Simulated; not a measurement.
# EuAsPt: parallel and opposed starts, part 2 of 2

Wanted: the moments of EuAsPt and the energy of each order that was tried.

Plane-wave spin-polarised DFT; first run at PBE with U = 6 eV on Eu f; each input names its own settings.

So far. Step 2 (Run 1 (ferro ++)): The run ends ferromagnetic, with moments up to 6.89 μB. Step 5 (Order 4, typed as antiferro +−): The run ends antiferromagnetic, with moments up to 6.90 μB.

## 6. Order 5, typed as antiferro q=(0,1/2,0) +−−+

Level of this step: PBE with U = 6 eV on Eu f; plane-wave spin-polarised DFT, collinear, default PAW files, self-consistent single point.

This order needs a doubled cell of 12 atoms.

input.yaml

```yaml
crystal:
  lattice:
    - [-2.1158131556, 2.1158131556, 7.4732050028]
    - [4.2316263112, -4.2316263112, 14.9464100056]
    - [2.1158131556, 2.1158131556, -7.4732050028]
  atoms:
    - { symbol: Eu, position: [0.74953758, 0.37476879, 0.0], spin: 7.0 }
    - { symbol: Eu, position: [0.74953758, 0.87476879, 0.0], spin: -7.0 }
    - { symbol: Eu, position: [0.49953758, 0.49976879, 0.5], spin: -7.0 }
    - { symbol: Eu, position: [0.49953758, 0.99976879, 0.5], spin: 7.0 }
    - { symbol: As, position: [0.33150603, 0.165753015, 0.0] }
    - { symbol: As, position: [0.33150603, 0.665753015, 0.0] }
    - { symbol: As, position: [0.08150603, 0.290753015, 0.5] }
    - { symbol: As, position: [0.08150603, 0.790753015, 0.5] }
    - { symbol: Pt, position: [0.91603045, 0.208015225, 0.5] }
    - { symbol: Pt, position: [0.91603045, 0.708015225, 0.5] }
    - { symbol: Pt, position: [0.16603045, 0.083015225, 0.0] }
    - { symbol: Pt, position: [0.16603045, 0.583015225, 0.0] }
magnetization:
  spin_polarized: true
kpoints:
  mp_grid: { grid: [12, 6, 12] }
hamiltonian:
  xc: pbe
  hubbard: { sites: [{ species: Eu, l: f, u_eff: 6.0 }] }
scf:
  occupations: { method: fermi_dirac, width: 0.1 }
  lower_state_search: "off"
checkpoint:
  write: ground.run
  compress: false
  write_wavefunctions: false
  write_every: 100000
```

On the command line:

```bash
$ dft run input.yaml --threads 4 --pin off --max-ram 8192MiB --backend cpu --events-out ev --progress --plain --runs-dir out
```

Numbers of over 12 decimals in the logs are rounded to 6 here.

Output:

```text
basis.fft_grid_basis auto: the FFT boxes are laid along the combinations [[1, 0, 1], [0, 1, 2], [0, 0, 1]] of the cell's own vectors, 4.232, 8.463 and 8.050 Å long. The dense box has 30×60×54 points. Along the cell's own vectors, as sized, it would have 54×108×54, 3.24 times as many. Of the 2 symmetry operations that the crystal satisfies within crystal.symmetry.tolerance (time reversal apart; of a slab, those that k [...]
[...]
with nothing else changed it takes a maximum of at least 8.43 GiB, with nothing to spare, and 9.28 GiB leaves up to a tenth: --max-ram 9.28GiB where that set the maximum, else more of the term that did, and with no share typed, where 9.28 GiB is over 0.88 of the host's memory or its container's limit, a share of 0.88 or more that holds the maximum too (--max-ram-frac F), where one does; The budget is ten elevenths of [...]
```

Run time: 9.5 s. Hardware: 4 threads of Arm Neoverse V2, shared host; peak memory 3.2 GiB.

The input was rejected at the start.

The program's message: “Error: memory limit exceeded: the `cold-start seed` phase needs 8.43 GiB against the run's memory maximum of 8.00 GiB; largest carriers: wavefunctions 5.17 GiB, hubbard atomic tables 2.72 GiB, unmodel …”

The program's reason: memory limit exceeded: the `cold-start seed` phase needs 8.43 GiB against the run's memory maximum of 8.00 GiB.

## 7. Order 6, typed as antiferro q=(1/2,1/2,1/2) +−+−

The cell is doubled to 12 atoms to hold this order.

input.yaml, the sections that differ from step 6:

```yaml
crystal:
  lattice:
    - [-4.2316263112, 4.2316263112, 14.9464100056]
    - [0.0, 0.0, 14.9464100056]
    - [0.0, 4.2316263112, 0.0]
  atoms:
    - { symbol: Eu, position: [0.0, 0.74953758, 0.0], spin: 7.0 }
    - { symbol: Eu, position: [0.5, 0.74953758, 0.0], spin: -7.0 }
    - { symbol: Eu, position: [0.5, 0.99953758, 0.5], spin: 7.0 }
    - { symbol: Eu, position: [0.0, 0.99953758, 0.5], spin: -7.0 }
    - { symbol: As, position: [0.0, 0.33150603, 0.0] }
    - { symbol: As, position: [0.5, 0.33150603, 0.0] }
    - { symbol: As, position: [0.5, 0.58150603, 0.5] }
    - { symbol: As, position: [0.0, 0.58150603, 0.5] }
    - { symbol: Pt, position: [0.0, 0.41603045, 0.5] }
    - { symbol: Pt, position: [0.5, 0.41603045, 0.5] }
    - { symbol: Pt, position: [0.0, 0.16603045, 0.0] }
    - { symbol: Pt, position: [0.5, 0.16603045, 0.0] }
kpoints:
  mp_grid: { grid: [6, 12, 12] }
# magnetization, hamiltonian, scf, checkpoint: as in step 6
```

Output:

```text
basis.fft_grid_basis auto: the FFT boxes are laid along the combinations [[1, -1, -1], [0, 1, 0], [0, 0, 1]] of the cell's own vectors, 4.232, 14.946 and 4.232 Å long. The dense box has 30×100×30 points. Along the cell's own vectors, as sized, it would have 108×100×30, 3.60 times as many. basis.fft_grid_basis: typed keeps the cell's own vectors: state it where this run's energies or levels are differenced outside the engine with another run's, or held beside a run that keeps those vectors.
[...]
SCF iter  11: F=—  HF=-104594.083299 eV  |F-HF|=—  |Δ(HF+E_count)|=   4.13e-5  Δρ=4.83e-5 (↑4.83e-5 ↓4.83e-5)  dr2=3.48e-5  dr2_m=7.89e-7  M=0.000 μB ∫|m|=28.503 μB  β_m=0.66  ethr=1.69e-7  ⟨swp⟩=2.0  Hψ=35344  notcnv=0  defer=4198
SCF iter  12: F=—  HF=-104594.082851 eV  |F-HF|=—  |Δ(HF+E_count)|=   4.48e-4  Δρ=1.39e-5 (↑1.39e-5 ↓1.39e-5)  dr2=2.41e-6  dr2_m=1.25e-7  M=0.000 μB ∫|m|=28.503 μB  β_m=0.81  ethr=1.74e-8  ⟨swp⟩=2.0  Hψ=34409  notcnv=0  defer=4198
SCF iter  13: F=—  HF=-104594.082852 eV  |F-HF|=—  |Δ(HF+E_count)|=   7.49e-7  Δρ=6.35e-6 (↑6.35e-6 ↓6.35e-6)  dr2=4.24e-7  dr2_m=2.74e-8  M=0.000 μB ∫|m|=28.503 μB  β_m=0.90  ethr=1.21e-9  ⟨swp⟩=2.4  Hψ=35435  notcnv=0  defer=4198
```

It took 4.3 min on 4 threads; peak memory 7 GiB.

Residual by cycle:

cycle, log10 residual and a bar from the least value:
```
        1        1.4 ##############################
        2        0.7 ###########################
        3       -0.1 ########################
        4       -0.6 ######################
        5       -1.5 ###################
        6       -1.7 ##################
        8       -2.6 ##############
        9       -2.9 #############
       10       -3.5 ###########
       11       -4.5 #######
       12       -5.6 ###
       13       -6.4
```

The run was cut off at its time limit.

After 13 cycles the residual stands at 4.2e-7.

## 8. Ranking

Lowest of the starts tried; no proof of the ground state. Ranking, by row:

```csv
typed order,final state,order kept,energy over the lowest (meV an atom),energy (meV a magnetic atom),largest moment (μB),net moment (μB a cell),atoms
antiferro +-,antiferromagnetic,yes,0,0,6.898,0,6
ferro ++,ferromagnetic,yes,0.043,0.129,6.894,13.97,6
```

## 9. Summary of results

```yaml
lowest_state_found: antiferromagnetic (typed antiferro +−)
largest_site_moment_in_that_state: 6.90 μB
net_moment_a_cell_in_that_state: 0 μB
next_state: ferromagnetic, 0.129 meV a magnetic atom higher
```

What this shows: Of the runs that finished, the antiferromagnetic state from the start «antiferro +−» lies lowest, with moments up to 6.90 μB, 0.13 meV a magnetic atom below the next, a ferromagnetic state. The two lowest states lie so close that the mesh, the functional or spin–orbit coupling could swap them. The moments on Eu change by no more than 1 % between the orders, so they keep their size. Not in the ranking, since the run did not finish: «antiferro q=(0,1/2,0) +−+−», «antiferro q=(0,0,1/2) +−+−», «antiferro q=(0,1/2,0) +−−+» and «antiferro q=(1/2,1/2,1/2) +−+−». These are free energies at a smearing of 0.1 eV; extrapolated to zero width the step to the next state is 0.169 meV a magnetic atom.

To bear in mind: Only free energies at a smearing of 0.1 eV are compared; with states at the Fermi level the differences shift at zero width. Only 2 distinct collinear end states were compared; further patterns, canted and longer-period orders are not in the ranking. Computed site moments are spin alone, and a bulk measurement is set against the net moment of the parallel state; measured ones hold the orbital part as well. The cell is a computed entry of a database, at its computed volume; whether it is the phase that this substance takes at low temperature was not checked, so the results belong to this structure alone. The program's own search for lower states was off in the run that this rests on. The 4f shell is half filled, so it carries no orbital moment to first order.

Calculation against experiment:

| quantity | measured | PBE with U = 6 eV on Eu f |
| --- | --- | --- |
| moment (net of the parallel state, a Eu) (μB) | 7 | 6.99 (-0.2 %) |

Measured values from arxiv:2111.03879 (2021).

Verdict: The moment is off by -0.2 %. No cell relaxation is part of this session.

[Logs and program files are shortened in this print: banners, set-up blocks, solver, clock and traceback lines can be left out without a mark of their own.]

[Logs are printed without paths, hosts, clocks, repeated set-up lines and the standing remarks that a program may print on its own settings, such as how far it seeks lower states.]

[Hosts, paths, dates, database ids (printed as entryN), source tags and the programs' standing remarks are cut or masked in the printed files.]

[Where a cell is said to come from a database of computed structures, the database is the Materials Project.]
